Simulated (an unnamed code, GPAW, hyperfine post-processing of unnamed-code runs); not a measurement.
# An unknown centre in BaBrF

A crystal of BaBrF holds a paramagnetic centre. Its spectra are simulated from first-principles parameters (PBE).

Powder spectrum at 9.4 GHz, first derivative, Gaussian lines 1.1 mT wide from peak to peak, natural isotopes.

24 of the strongest extrema, weak ones left out (mT: height): 274.5: +0.36, 282.2: +0.51, 289.1: +0.51, 292.2: +0.54, 294.1: -0.39, 299.2: +1.00, 303.4: -0.54, 305.3: +0.44, 308.0: +0.90, 310.3: -0.82, 315.7: +0.44, 318.8: -0.43, 323.4: +0.43, 334.2: +0.66, 336.2: -0.63, 340.8: +0.93, 345.0: -0.77, 350.0: +0.80, 352.0: -0.90, 360.4: -0.42, 363.1: -0.40, 370.1: -0.41, 373.6: -0.36, 378.6: -0.43.

Powder spectrum at 35 GHz, first derivative, Gaussian lines 1.1 mT wide from peak to peak, natural isotopes.

24 of the strongest extrema, weak ones left out (mT: height): 1178.2: +0.47, 1186.1: +0.71, 1192.4: +0.82, 1195.6: +0.75, 1202.3: +0.78, 1206.7: -0.45, 1212.6: +0.63, 1214.5: -0.88, 1219.7: +0.75, 1224.8: -0.67, 1232.3: -0.76, 1237.4: +1.00, 1239.0: -0.57, 1241.8: -0.63, 1243.8: +0.75, 1248.5: -0.82, 1256.4: -0.79, 1259.5: -0.46, 1266.6: -0.89, 1271.4: +0.52, 1273.8: -0.66, 1275.3: -0.45, 1276.5: -0.55, 1283.2: -0.65.

ENDOR resolves, among others, these couplings (principal values, MHz): 1 × ¹H: 1178.7, 1178.7, 1185.5; 4 × ⁸¹Br: 177.4, 178.1, 333.0; 2 × ¹⁹F: 9.5, 9.6, 15.9; 4 × ¹³⁷Ba: -4.5, -4.5, -3.2.

**Question.** What is the centre: which defect, spin and site?

The model behind the spectra: interstitial H atom, neutral cell (nearest atoms: 4 Br + 4 Ba at 2.59 to 3.20 Å), S = 1/2, g = ⊥ 2.0248, ∥ 2.0310. The widest splitting, about 42 mT, comes from 1 × ¹H (I = 1/2), which makes 2 lines. Further structure, up to 12 mT, comes from 4 × ⁸¹Br (333 MHz). Other centres could give a similar pattern.

Wall times in the study that this comes from, which may hold more runs than are used here (Ba8HBr8F8, 25 atoms), on shared hosts:

| program | run | level | k-mesh | cutoff | hardware | wall time |
| --- | --- | --- | --- | --- | --- | --- |
| unnamed code | relaxation of atoms | PBE, spin-polarised | 1×1×1 | 420 eV | 4 threads of Arm Neoverse V1 | 13 s |
| unnamed code | SCF | PBE, spin-polarised | 2×2×2 | 420 eV | 4 threads of Arm Neoverse V1 | 20 s |

[Hosts, paths, dates, database ids (printed as entryN), source tags and the programs' standing remarks are cut or masked in the printed files.]
